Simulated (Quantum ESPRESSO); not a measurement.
# ZnS: pressure against volume, fitted and tested on a withheld row

The database entry behind the starting cell differs from later determinations by our own check (about 0.1 % short), so it need not match the best structure at ambient conditions.

System: ZnS, 1 Zn and 1 S in the cell, space group F-43m. From the study “ZnS (F-43m): a volume series of phonon spectra”.

Method: DFT LDA, scalar-relativistic, plane waves, GBRV ultrasoft pseudopotentials (Quantum ESPRESSO 7.5). Settings shared by all rows: cutoff 45 Ry, 12×12×12 k-mesh, fixed occupations, SCF threshold 1.00e-12 Ry. The q-mesh is coarse, and the expansion can converge slowly with it. The printed pressures lie 0.34 GPa below −dE/dV of the same runs on average, in a series that spans 7.4 GPa: energy and stress disagree, as they do when the basis is incomplete, so the pressures are not converged.

Each row is one run; the cell is scaled evenly and the fractional positions agree within 0.0002.

Computed values, one withheld (times on 8 MPI ranks of Arm Neoverse N1, shared host):

```
volume (Å³/atom)  pressure (GPa)   time
          17.973           2.927  8.7 s
          18.251               ?  7.9 s
          18.529           0.066  7.5 s
          18.807          -1.201  7.7 s
          19.085          -2.367  7.4 s
          19.363          -3.443  7.8 s
          19.641          -4.432  8.1 s
```

Choose a law, fit it, and give the withheld pressure (volume = 18.251 Å³/atom).

**Law.** The bulk modulus is B = −dP/d ln V, and it changes with volume, so the pressure is fitted as a parabola in u = ln(V/18.807). In symbols, P = c0 + c1 u + c2 u², with pressure in GPa.

**Fit.** Least squares on 6 rows gives c0 = -1.20002, c1 = -82.5047 and c2 = 186.269.

```
volume (Å³/atom)          u  computed      fit  computed − fit
          17.973  -0.045359     2.927   2.9255          0.0015
          18.529  -0.014892     0.066   0.0700         -0.0040
          18.807          0    -1.201  -1.2000         -0.0010
          19.085   0.014674    -2.367  -2.3706          0.0036
          19.363   0.029135    -3.443  -3.4457          0.0027
          19.641    0.04339    -4.432  -4.4292         -0.0028
```

At V = 18.807, where u = 0, the slope gives B = −dP/d ln V = 82.5 GPa. The fit crosses zero pressure at u = -0.0141, V = 18.54 Å³/atom.

**Prediction.** At volume = 18.251 Å³/atom, u = -0.030009, so the law predicts 1.4436 GPa. The computed value is 1.437 GPa, 0.0066 below the prediction (0.5 % of it). The row lies between fitted rows, so this is an interpolation. The miss is 2.4 times the rms residual of the fit, 0.0028.

[Logs are printed without paths, hosts, clocks, repeated set-up lines and the standing remarks that a program may print on its own settings, such as how far it seeks lower states.]

[Hosts, paths, dates, database ids (printed as entryN), source tags and the programs' standing remarks are cut or masked in the printed files.]

[A step with changed settings may run another functional than the one named; its input shows which.]
